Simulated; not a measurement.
**The substitutional impurity F_P in BP (F-43m) at charge 0**

Aim: the structure, spin and electronic states of F_P in BP (F-43m) with charge 0. The model is a cell of 54 host atoms with 1 P taken out and 1 F put in.

Main program and level: unnamed code; plane-wave PAW DFT, r2SCAN; relaxation and single points of a defect supercell.

## Step 1: Set-up

The cell holds 54 atoms: 27 B, 26 P and 1 F. Cell: a = 9.623 Å, b = 9.623 Å, c = 9.623 Å, α = 60.0°, β = 60.0°, γ = 60.0°. It derives from BP (space group F-43m). Nearest the centre at fractional (0.250, 0.583, 0.583): F10 at 0.00 Å, B35 at 1.96 Å, B29 at 1.96 Å, B17 at 1.96 Å, B33 at 1.96 Å, P28 at 3.21 Å, P14 at 3.21 Å, P6 at 3.21 Å.

Structure file:

```xyz
54
Lattice="0.0000 6.8046 6.8046 6.8046 0.0000 6.8046 6.8046 6.8046 0.0000" Properties=species:S:1:pos:R:3 pbc="T T T"
B     0.0000    0.0000    0.0000
P     3.4023    3.4023    3.4023
B     2.2682    2.2682    0.0000
P     5.6705    5.6705    3.4023
B     4.5364    4.5364    0.0000
P     7.9386    7.9386    3.4023
B     2.2682    0.0000    2.2682
P     5.6705    3.4023    5.6705
B     4.5364    2.2682    2.2682
F     7.9386    5.6705    5.6705
B     6.8046    4.5364    2.2682
P    10.2068    7.9386    5.6705
B     4.5364    0.0000    4.5364
P     7.9386    3.4023    7.9386
B     6.8046    2.2682    4.5364
P    10.2068    5.6705    7.9386
B     9.0727    4.5364    4.5364
P    12.4750    7.9386    7.9386
B     0.0000    2.2682    2.2682
P     3.4023    5.6705    5.6705
B     2.2682    4.5364    2.2682
P     5.6705    7.9386    5.6705
B     4.5364    6.8046    2.2682
P     7.9386   10.2068    5.6705
B     2.2682    2.2682    4.5364
P     5.6705    5.6705    7.9386
B     4.5364    4.5364    4.5364
P     7.9386    7.9386    7.9386
B     6.8046    6.8046    4.5364
P    10.2068   10.2068    7.9386
B     4.5364    2.2682    6.8046
P     7.9386    5.6705   10.2068
B     6.8046    4.5364    6.8046
P    10.2068    7.9386   10.2068
B     9.0727    6.8046    6.8046
P    12.4750   10.2068   10.2068
B     0.0000    4.5364    4.5364
P     3.4023    7.9386    7.9386
B     2.2682    6.8046    4.5364
P     5.6705   10.2068    7.9386
B     4.5364    9.0727    4.5364
P     7.9386   12.4750    7.9386
B     2.2682    4.5364    6.8046
P     5.6705    7.9386   10.2068
B     4.5364    6.8046    6.8046
P     7.9386   10.2068   10.2068
B     6.8046    9.0727    6.8046
P    10.2068   12.4750   10.2068
B     4.5364    4.5364    9.0727
P     7.9386    7.9386   12.4750
B     6.8046    6.8046    9.0727
P    10.2068   10.2068   12.4750
B     9.0727    9.0727    9.0727
P    12.4750   12.4750   12.4750
```

The host's dielectric constants go in as inputs: 9.31 for the electrons alone, 9.42 with the ions, computed on the host (DFPT, PBEsol, on the r2SCAN cell), and a cell off the functional's own equilibrium shifts the ionic part.

The cell's shortest repeat is 9.6 Å.

The total moment is held at 2 μB.

## Step 2: Relaxing the atoms, r2SCAN

Random displacements of about 0.05 Å break the site symmetry at the start, so that the relaxation can reach a distorted minimum if there is one. Forces are taken on a 2×2×2 shifted mesh. The moment is locked at 2 μB to get this spin state; other moments, where tried, are runs of their own.

Contents of q0_M2.relax/input.yaml:

```yaml
crystal:
  lattice:
    - [0.0, 2.26818541, 2.26818541]
    - [2.26818541, 0.0, 2.26818541]
    - [2.26818541, 2.26818541, 0.0]
  atoms:
    - { symbol: B, position: [0.0, 0.0, 0.0] }
    - { symbol: P, position: [0.75, 0.75, 0.75] }
  supercell: [3, 3, 3]
  defects: [{ substitution: { at: 9, symbol: F } }]
basis:
  ecutwfc: 500
  xc_grid: 2
hamiltonian:
  xc: r2scan
  pseudopotentials: { kind: paw, paw: { folder: soft_1 } }
kpoints:
  mp_grid: { grid: [2, 2, 2], shift: [0.5, 0.5, 0.5] }
magnetization:
  spin_polarized: true
  initial_magnetization: 2
  spin_locking: { lock_magnetization: hard }
scf:
  occupations: { method: fixed }
  max_iter: 80
output:
  forces: true
  charged_corrections: { epsilon: 9.31, static_epsilon: 9.42 }
relax:
  f_tol: 0.02
  max_steps: 80
  random_displacement: { amplitude: 0.05, seed: 6256 }
checkpoint:
  write: "../q0_M2.relax.run"
  compress: false
  write_wavefunctions: true
  write_every: 100000
```

Run with:

```
$ dft run input.yaml --threads 4 --pin off --max-ram 7536MiB --backend cpu --events-out ev --progress --plain --runs-dir out
```

Numbers of over 12 decimals in the logs are rounded to 6 here.

Log:

```text
[... repeated set-up lines and file paths are left out, and long positions are rounded to six places ...]
Warning: This run holds its total moment fixed (magnetization.spin_locking.lock_magnetization: hard) and mixes its density by anderson or broyden (scf.mixing.algorithm, typed or taken by auto). [...]
Engine: dft, aarch64-unknown-linux-gnu
Pseudopotentials: kind: paw
Pseudopotential: B, paw, valence charge 3, recommended cutoff 500 eV (meta_gga), soft_1/B.paw
Pseudopotential: P, paw, valence charge 5, recommended cutoff 500 eV (meta_gga), soft_1/P.paw
Pseudopotential: F, paw, valence charge 7, recommended cutoff 500 eV (meta_gga), soft_1/F.paw
Functional definition: r2SCAN
  parameter k0 = 0.174
  parameter k1 = 0.065
  parameter a1 = 4.9479
  exchange = r2scan_x(k0 = k0, k1 = k1, a1 = a1)
  correlation = r2scan_c
Crystal: 54 atoms, lattice volume = 630.129 Å³
Basis set: ecut = 500 eV, 16049 PW (Γ), exchange–correlation on 144×144×144 points (8 copies of the dense FFT grid, shifted against one another)
Bands: 164, of which v1, the nominal top of the filled ones, is band 109 counted from 1 (108 counted from 0)
Symmetry: 1 space group operations
k-points: 4 of 8 (time reversal used)
Non-local potential: B, projectors of the file, l = 0: 2, l = 1: 2, l = 2: 1
Non-local potential: P, projectors of the file, l = 0: 2, l = 1: 2, l = 2: 1
Non-local potential: F, projectors of the file, l = 0: 2, l = 1: 2, l = 2: 1
PAW form: soft (Blöchl's): semilocal exchange-correlation on the pseudo side does not see the compensation charge
PAW frozen core: B, regenerated for the run's functional (the file was generated under x = pbe(κ = 0.804, μ = 0.219515), c = pbe(β = 0.066725))
PAW frozen core: P, regenerated for the run's functional (the file was generated under x = pbe(κ = 0.804, μ = 0.219515), c = pbe(β = 0.066725))
PAW frozen core: F, regenerated for the run's functional (the file was generated under x = pbe(κ = 0.804, μ = 0.219515), c = pbe(β = 0.066725))
PAW one-centre angular grid: B, 302 points (default); XC on 223 of its mesh's 2233 points in the sphere
PAW one-centre angular grid: P, 302 points (default); XC on 160 Gauss nodes
PAW one-centre angular grid: F, 302 points (default); XC on 160 Gauss nodes
Initial density: superposition of atomic densities (chi_scale 0.1, normalization cell, long waves 7 % of neutral atoms (reshape's long-wave potential 1.07 eV rms, cloud 1.41 Å wide))
Starting moments: Σ|m| = 2 μB on 54 of 54 sites
Initial wavefunctions: pseudopotential atomic-orbital guess
Functional: x = r2scan, c = r2scan; τ floored in thin density (d = 2e-4 eV/Å³)
SCF iter   1: F=—  HF=-24836.207812 eV  |F-HF|=—  |Δ(HF+E_count)|=         —  Δρ=9.39e-2 (↑9.05e-2 ↓9.39e-2)  dr2=3.69e2  dr2_τ=2.83e0  dr2_m=3.92e-2  M=2.000 μB ∫|m|=2.000 μB  β_m=1.20  ethr=3.10e-3  ⟨swp⟩=6.2  Hψ=5074  notcnv=0  defer=412
preconditioner: auto → Resta (q_TF=auto, 2.286 Å⁻¹)  ε∞=4.5  [insulator: Δε(μ)=0.051 eV  Ē_g=11.599 eV  n_scr=136 (ndim 8)  ℏωp=21.8 eV  f_vac=0.000  ε∞_Penn≈4.5]
spin=Collinear: Resta preconditioning applied to the charge; magnetization (m = ρ↑ − ρ↓) channel mixes plain (no charge-response kernel on spin).
SCF iter   2: F=—  HF=-24798.559761 eV  |F-HF|=—  |Δ(HF+E_count)|=    3.76e1  Δρ=3.92e-2 (↑3.78e-2 ↓3.92e-2)  dr2=3.16e1  dr2_τ=9.18e-1  dr2_m=3.45e-2  M=2.000 μB ∫|m|=2.010 μB  β_m=1.20  ethr=3.10e-3  ⟨swp⟩=7.1  Hψ=5966  notcnv=0  defer=409  κ⁻¹=1.0e0(r=1)
SCF iter   3: F=—  HF=-24794.485157 eV  |F-HF|=—  |Δ(HF+E_count)|=    4.07e0  Δρ=2.38e-2 (↑2.38e-2 ↓2.36e-2)  dr2=1.36e1  dr2_τ=5.93e-2  dr2_m=3.00e-3  M=2.000 μB ∫|m|=2.037 μB  β_m=1.20  ethr=3.10e-3  ⟨swp⟩=3.1  Hψ=2315  notcnv=0  defer=406  κ⁻¹=1.4e-2(r=2)
SCF iter   4: F=—  HF=-24792.802882 eV  |F-HF|=—  |Δ(HF+E_count)|=    1.68e0  Δρ=9.35e-3 (↑9.35e-3 ↓9.18e-3)  dr2=2.19e0  dr2_τ=1.21e-2  dr2_m=2.52e-3  M=2.000 μB ∫|m|=2.135 μB  β_m=1.20  ethr=3.10e-3  ⟨swp⟩=3.6  Hψ=2339  notcnv=0  defer=412  κ⁻¹=1.9e-3(r=3)
SCF iter   5: F=—  HF=-24792.640151 eV  |F-HF|=—  |Δ(HF+E_count)|=   1.63e-1  Δρ=4.63e-3 (↑4.63e-3 ↓4.58e-3)  dr2=6.11e-1  dr2_τ=2.32e-3  dr2_m=9.97e-4  M=2.000 μB ∫|m|=2.188 μB  β_m=1.20  ethr=1.00e-3  ⟨swp⟩=3.9  Hψ=1381  notcnv=0  defer=423  κ⁻¹=5.2e-4(r=4)
SCF iter   6: F=—  HF=-24792.613673 eV  |F-HF|=—  |Δ(HF+E_count)|=   2.65e-2  Δρ=2.38e-3 (↑1.65e-3 ↓2.38e-3)  dr2=7.69e-2  dr2_τ=1.48e-3  dr2_m=2.85e-3  M=2.000 μB ∫|m|=2.233 μB  β_m=1.20  ethr=2.80e-4  ⟨swp⟩=3.5  Hψ=2055  notcnv=0  defer=424  κ⁻¹=5.8e-5(r=5)
SCF iter   7: F=—  HF=-24792.621882 eV  |F-HF|=—  |Δ(HF+E_count)|=   8.21e-3  Δρ=9.41e-4 (↑9.41e-4 ↓8.55e-4)  dr2=1.73e-2  dr2_τ=1.49e-4  dr2_m=4.20e-4  M=2.000 μB ∫|m|=2.202 μB  β_m=1.20  ethr=3.53e-5  ⟨swp⟩=5.0  Hψ=1926  notcnv=0  defer=424  κ⁻¹=2.3e-5(r=6)
SCF iter   8: F=—  HF=-24792.625289 eV  |F-HF|=—  |Δ(HF+E_count)|=   3.41e-3  Δρ=5.98e-4 (↑5.98e-4 ↓5.67e-4)  dr2=7.00e-3  dr2_τ=7.91e-5  dr2_m=2.89e-5  M=2.000 μB ∫|m|=2.191 μB  β_m=1.20  ethr=7.95e-6  ⟨swp⟩=4.6  Hψ=1754  notcnv=0  defer=424  κ⁻¹=7.2e-6(r=7)
SCF iter   9: F=—  HF=-24792.626832 eV  |F-HF|=—  |Δ(HF+E_count)|=   1.54e-3  Δρ=2.73e-4 (↑2.73e-4 ↓2.67e-4)  dr2=1.12e-3  dr2_τ=2.45e-5  dr2_m=8.23e-5  M=2.000 μB ∫|m|=2.188 μB  β_m=1.20  ethr=3.21e-6  ⟨swp⟩=3.8  Hψ=2226  notcnv=0  defer=424  κ⁻¹=1.2e-6(r=8)
SCF iter  10: F=—  HF=-24792.627354 eV  |F-HF|=—  |Δ(HF+E_count)|=   5.21e-4  Δρ=1.75e-4 (↑1.75e-4 ↓1.41e-4)  dr2=4.76e-4  dr2_τ=6.28e-6  dr2_m=2.29e-5  M=2.000 μB ∫|m|=2.190 μB  β_m=1.20  ethr=5.12e-7  ⟨swp⟩=3.0  Hψ=1839  notcnv=0  defer=424  κ⁻¹=4.1e-6(r=8)
SCF iter  11: F=—  HF=-24792.627462 eV  |F-HF|=—  |Δ(HF+E_count)|=   1.08e-4  Δρ=9.39e-5 (↑9.39e-5 ↓8.60e-5)  dr2=1.09e-4  dr2_τ=2.07e-6  dr2_m=1.58e-6  M=2.000 μB ∫|m|=2.190 μB  β_m=1.20  ethr=2.18e-7  ⟨swp⟩=3.0  Hψ=1826  notcnv=0  defer=424  κ⁻¹=3.8e-6(r=8)
SCF iter  12: F=—  HF=-24792.627516 eV  |F-HF|=—  |Δ(HF+E_count)|=   5.47e-5  Δρ=3.95e-5 (↑3.95e-5 ↓2.65e-5)  dr2=2.24e-5  dr2_τ=2.76e-7  dr2_m=2.71e-6  M=2.000 μB ∫|m|=2.190 μB  β_m=1.20  ethr=5.00e-8  ⟨swp⟩=2.5  Hψ=1814  notcnv=0  defer=424  κ⁻¹=6.2e-6(r=8)
SCF iter  13: F=—  HF=-24792.627525 eV  |F-HF|=—  |Δ(HF+E_count)|=   8.52e-6  Δρ=2.36e-5 (↑2.36e-5 ↓1.58e-5)  dr2=1.02e-5  dr2_τ=7.84e-8  dr2_m=7.41e-7  M=2.000 μB ∫|m|=2.191 μB  β_m=1.20  ethr=4.59e-9  ⟨swp⟩=5.9  Hψ=3883  notcnv=0  κ⁻¹=3.3e-6(r=8)
SCF iter  14: F=—  HF=-24792.627526 eV  |F-HF|=—  |Δ(HF+E_count)|=   1.68e-6  Δρ=7.98e-6 (↑6.37e-6 ↓7.98e-6)  dr2=1.08e-6  dr2_τ=1.67e-8  dr2_m=6.01e-8  M=2.000 μB ∫|m|=2.190 μB  β_m=1.20  ethr=4.59e-9  ⟨swp⟩=5.8  Hψ=3595  notcnv=0  κ⁻¹=1.7e-5(r=8)
[...]
SCF iter   4: F=—  HF=-24796.191521 eV  |F-HF|=—  |Δ(HF+E_count)|=   4.37e-5  Δρ=3.47e-5 (↑3.39e-5 ↓3.47e-5)  dr2=2.20e-5  dr2_τ=2.77e-7  dr2_m=3.33e-7  M=2.000 μB ∫|m|=2.291 μB  β_m=1.20  ethr=9.68e-8  ⟨swp⟩=2.5  Hψ=1801  notcnv=0  defer=390  κ⁻¹=4.5e-3(r=3)
SCF iter   5: F=—  HF=-24796.191298 eV  |F-HF|=—  |Δ(HF+E_count)|=   2.23e-4  Δρ=2.15e-5 (↑2.15e-5 ↓1.90e-5)  dr2=1.07e-5  dr2_τ=7.37e-8  dr2_m=2.21e-7  M=2.000 μB ∫|m|=2.291 μB  β_m=1.20  ethr=1.01e-8  ⟨swp⟩=2.5  Hψ=1541  notcnv=0  defer=390  κ⁻¹=1.0e-3(r=4)
SCF iter   6: F=—  HF=-24796.191298 eV  |F-HF|=—  |Δ(HF+E_count)|=   2.11e-7  Δρ=1.43e-5 (↑1.43e-5 ↓1.39e-5)  dr2=5.62e-6  dr2_τ=4.77e-8  dr2_m=3.26e-8  M=2.000 μB ∫|m|=2.291 μB  β_m=1.20  ethr=4.92e-9  ⟨swp⟩=2.0  Hψ=1556  notcnv=0  defer=390  κ⁻¹=6.2e-4(r=5)
SCF iter   7: F=—  HF=-24796.191298 eV  |F-HF|=—  |Δ(HF+E_count)|=   5.19e-7  Δρ=1.23e-5 (↑1.23e-5 ↓6.18e-6)  dr2=2.08e-6  dr2_τ=3.47e-8  dr2_m=3.01e-7  M=2.000 μB ∫|m|=2.291 μB  β_m=1.20  ethr=2.58e-9  ⟨swp⟩=2.1  Hψ=1687  notcnv=0  defer=390  κ⁻¹=1.9e-4(r=6)
SCF iter   8: F=—  HF=-24796.191298 eV  |F-HF|=—  |Δ(HF+E_count)|=   7.05e-7  Δρ=7.63e-6 (↑7.63e-6 ↓3.71e-6)  dr2=1.06e-6  dr2_τ=1.08e-8  dr2_m=8.44e-8  M=2.000 μB ∫|m|=2.291 μB  β_m=1.20  ethr=9.55e-10  ⟨swp⟩=2.6  Hψ=1676  notcnv=0  defer=390  κ⁻¹=4.3e-5(r=7)
SCF iter   9: F=—  HF=-24796.191298 eV  |F-HF|=—  |Δ(HF+E_count)|=   7.89e-8  Δρ=3.34e-6 (↑3.34e-6 ↓2.94e-6)  dr2=2.14e-7  dr2_τ=2.63e-9  dr2_m=5.75e-9  M=2.000 μB ∫|m|=2.291 μB  β_m=1.20  ethr=4.85e-10  ⟨swp⟩=2.1  Hψ=1616  notcnv=0  defer=390  κ⁻¹=2.3e-5(r=8)
SCF iter  10: F=—  HF=-24796.191298 eV  |F-HF|=—  |Δ(HF+E_count)|=   3.21e-8  Δρ=1.95e-6 (↑1.95e-6 ↓1.39e-6)  dr2=8.10e-8  dr2_τ=1.05e-9  dr2_m=5.27e-9  M=2.000 μB ∫|m|=2.291 μB  β_m=1.20  ethr=4.59e-11  ⟨swp⟩=5.0  Hψ=3827  notcnv=0  κ⁻¹=2.6e-5(r=8)
SCF iter  11: F=-24796.191298 eV  HF=-24796.191298 eV  |F-HF|=2.14e-9  |Δ(HF+E_count)|=   1.56e-8  Δρ=8.10e-7 (↑8.10e-7 ↓6.61e-7)  dr2=6.25e-9  dr2_τ=2.12e-10  dr2_m=6.95e-10  M=2.000 μB ∫|m|=2.291 μB  ethr=3.71e-11  ⟨swp⟩=4.0  Hψ=3477  notcnv=0
SCF 11 converged in 11 iterations: F = -24796.191298 eV  dr2 = 6.25e-9
relax step  11: F+E_penalty+E_count = -24796.19129835 eV  Δ(F+E_penalty+E_count) = -1.369e-4 eV  max|allowed force component| = 2.618e-3 eV/Å  Δτ_max = 0.0026 Å  (11 SCF iters, accepted)
NSCF: frozen V_eff on 4 k-points
the band table was solved once a step of the walk had ended and its energy, with any forces and stress, was formed, with the checks that follow a solve (7970 applications of the Hamiltonian). They found nothing against the state; [...]
iter 1 solved again at ethr=2.86e-12 eV; its pass at ethr=3.10e-3 eV (dr2=6.24e-9 eV) is discarded
SCF iter   1: F=—  HF=-24796.191298 eV  |F-HF|=—  |Δ(HF+E_count)|=         —  Δρ=8.11e-7 (↑8.11e-7 ↓6.61e-7)  dr2=6.24e-9  dr2_τ=2.12e-10  dr2_m=6.94e-10  M=2.000 μB ∫|m|=2.291 μB  β_m=1.20  ethr=2.86e-12  ⟨swp⟩=1.0  Hψ=3656  notcnv=0
SCF iter   2: F=-24796.191298 eV  HF=-24796.191298 eV  |F-HF|=1.28e-9  |Δ(HF+E_count)|=   3.58e-9  Δρ=5.93e-7 (↑5.93e-7 ↓4.79e-7)  dr2=5.81e-9  dr2_τ=8.36e-11  dr2_m=1.52e-10  M=2.000 μB ∫|m|=2.291 μB  ethr=2.86e-12  ⟨swp⟩=3.4  Hψ=2461  notcnv=0
SCF 12 converged in 2 iterations: F = -24796.191298 eV  dr2 = 5.81e-9
NSCF: frozen V_eff on 4 k-points
the band table was solved once a step of the walk had ended and its energy, with any forces and stress, was formed, with the checks that follow a solve (4923 applications of the Hamiltonian). They found nothing against the state; [...]
SCF converged after 2 iterations
Stability not checked: this state was not tested for a lower state beside it, because the mixer in use, unlike msr1, does not test its closes by its own steps (another_mixer; see scf.mixing.algorithm and scf.lower_state_search)
Magnetization: 2.0000 μB (110.0000 up, 108.0000 down)
Absolute magnetization: 2.2977 μB (∫|ρ↑−ρ↓|, with the PAW one-centre terms)
Spin contamination: 0.0334 ħ² per cell (⟨S²⟩ above its minimum at these occupations)
Per-site moments (μB) at R_I (Å): [(0.00277428, 0.809649), (-0.000762095, 0.810327), (0.00813853, 0.809015), [... 51 left out ...]
Free energy (F): -24796.191298 eV
Harris-Foulkes:  -24796.191298 eV  (|F-HF|=1.28e-9)
Internal energy: -24796.191298 eV  (E = F + TS)
E sigma→0 (E₀):  -24796.191298 eV
Fermi energy:    9.918429 (↑ 10.123083, ↓ 8.599288) eV
--- Per-component energies (eV) ---
  E_band       = 430.013532
  E_kinetic    = 3388.698407
  E_local      = -2369.264908  (includes V_loc(G=0)·N_el)
  E_nonlocal   = 1107.563199
  E_hartree    = 748.245848
  E_xc         = -2747.059141
  E_vxc        = -2987.025974  (∫ρ·V_xc dr)
  E_paw        = -17073.793323  (= ΣΔE_a)
  E_vpaw       = -345.209881  (= ΣTr[D̂ρ^β])
  E_aug_tail   = 0.000297  (compensation charges beyond the density's cutoff)
  E_vtau       = 138.760687  (kinetic-family band-sum trace: ∫τ·v_τ [+ j·A + Jᵃ·Aᵃ] dr)
  E_ewald      = -7847.690447
  E_core_change = -2.891230  (= ΣΔE_core)
  E_smearing   = -0.000000  (= −TS)
  E_closure    = -0.000000  (closes the sum)
  Σ components = -24796.191298   (vs F -24796.191298, Δ=0.00e0)
--- Forces (eV/Å), atoms counted from 1 ---
  atom   1  B      0.00022493    -0.00004794     0.00044063
  atom   2  P     -0.00163403     0.00031464    -0.00108801
  [... 5 atoms left out ...]
  atom   8  P     -0.00102905    -0.00023469     0.00151684
  [... 1 atom left out ...]
  atom  10  F     -0.00143668     0.00019479     0.00026316
  [... 3 atoms left out ...]
  atom  14  P      0.00025570    -0.00067873     0.00124939
  [... 1 atom left out ...]
  atom  16  P      0.00075060    -0.00038673     0.00059683
  atom  17  B     -0.00164041     0.00062349    -0.00143519
  [... 4 atoms left out ...]
  atom  22  P      0.00032119     0.00039397     0.00031689
  [... 3 atoms left out ...]
  atom  26  P     -0.00096992    -0.00110250     0.00088363
  [... 2 atoms left out ...]
  atom  29  B      0.00059153    -0.00075853     0.00022569
  [... 3 atoms left out ...]
  atom  33  B     -0.00127456    -0.00009071    -0.00029151
  [... 1 atom left out ...]
  atom  35  B     -0.00164110    -0.00005153    -0.00038849
  [... 19 atoms left out ...]
  max |Σ_I F_I| component: 2.39e-3 eV/Å
--- Band table (eV; the first three rows and the last of 8) ---
  k-point 0 ↑: bands = ["-17.8943", "-7.1194", "-6.1157", "-5.5208", [... 156 left out ...] "15.6213", "15.6768", "16.1125", "16.1605"]
  k-point 1 ↑: bands = ["-17.8943", "-6.7930", "-6.4437", "-6.0975", [... 156 left out ...] "15.4456", "15.5206", "15.6138", "15.6656"]
  [... further k-points left out ...]
--- Relaxed structure (11 steps of the walk, 10 accepted, 0 SCFs on fresh bases) ---
  F+E_penalty+E_count = -24796.19129835 eV   max|allowed force component| = 2.618e-3 eV/Å
  atoms:
    - { symbol: B, position: [-8.863206127127942e-5, 0.000405, 0.000226] }
    - { symbol: P, position: [0.249903, 0.250916, 0.249915] }
    [... 5 atoms left out ...]
    - { symbol: P, position: [0.249058, 0.583056, 0.251349] }
    [... 1 atom left out ...]
    - { symbol: F, position: [0.273643, 0.510812, 0.607428] }
    [... 3 atoms left out ...]
    - { symbol: P, position: [0.249144, 0.918065, 0.250738] }
    [... 1 atom left out ...]
    - { symbol: P, position: [0.249489, 0.917808, 0.583120] }
    - { symbol: B, position: [-0.035600, 0.679619, 0.678365] }
    [... 4 atoms left out ...]
    - { symbol: P, position: [0.584332, 0.249220, 0.583595] }
    [... 3 atoms left out ...]
    - { symbol: P, position: [0.583286, 0.583091, 0.251408] }
    [... 2 atoms left out ...]
    - { symbol: B, position: [0.334209, 0.330582, 0.667857] }
    [... 3 atoms left out ...]
    - { symbol: B, position: [0.344725, 0.679587, 0.298086] }
    [... 1 atom left out ...]
    - { symbol: B, position: [0.345130, 0.679845, 0.678760] }
    [... 19 atoms left out ...]
```

Run time: 14 min. Hardware: 4 threads of Arm Neoverse V1, shared host; peak memory 3.6 GiB.

The steps of the relaxation:

| step | energy less that of the first step (eV) | largest force component (eV/Å) |
| --- | --- | --- |
| 1 | 0.0000 | 2.4525 |
| 2 | -1.9376 | 1.2351 |
| 3 | -2.7364 | 1.0750 |
| 4 | -3.0371 | 1.0183 |
| 5 | -3.2975 | 0.5932 |
| 6 | -3.4141 | 1.0256 |
| 7 | -3.5557 | 0.2320 |
| 8 | -3.5633 | 0.0359 |
| 9 | -3.5636 | 0.0236 |
| 10 | -3.5624 | 0.0944 |
| 11 | -3.5638 | 0.0026 |

Relaxation step 10 was tried and not accepted.

The atoms that moved most (Å, from the sites as typed, ahead of the random displacement, the mean shift of all atoms taken out):

| atom | dx | dy | dz | length |
| --- | --- | --- | --- | --- |
| F10 | -0.330 | 0.320 | -0.331 | 0.567 |
| B35 | 0.171 | 0.158 | 0.171 | 0.290 |
| B17 | 0.167 | -0.167 | -0.153 | 0.281 |
| B33 | -0.152 | -0.167 | 0.167 | 0.281 |
| B29 | -0.011 | 0.010 | -0.011 | 0.019 |
| P52 | 0.005 | -0.005 | 0.014 | 0.016 |
| P14 | 0.014 | -0.005 | 0.005 | 0.016 |
| B41 | 0.008 | -0.009 | 0.004 | 0.013 |

The largest force component ends at 0.0026 eV/Å, within the tolerance of 0.02 eV/Å. The energy fell by 3.56 eV, counted from the randomly displaced start.

Neighbours of F10 at the end:

| atom | distance (Å) |
| --- | --- |
| B29 | 1.416 |
| B17 | 2.491 |
| B33 | 2.491 |
| B35 | 2.510 |
| P4 | 2.767 |
| P6 | 2.773 |
| P22 | 2.774 |
| P46 | 3.247 |
| P8 | 3.247 |
| P48 | 3.251 |
| P26 | 3.253 |
| P12 | 3.262 |
| P28 | 3.263 |

Among the atoms that came to bonding distance: B29–F10 1.42 Å (from 1.96).

[end of part 1 of 2]

[Logs are printed without paths, hosts, clocks, repeated set-up lines and the standing remarks that a program may print on its own settings, such as how far it seeks lower states.]

[Hosts, paths, dates, database ids (printed as entryN), source tags and the programs' standing remarks are cut or masked in the printed files.]

[A defect's name tells the site on which it was built; relaxed atoms can leave that site.]

[For some hosts the program warned that the k-mesh of the response run may be too coarse for force constants and the static dielectric constant; such warnings are not shown here.]
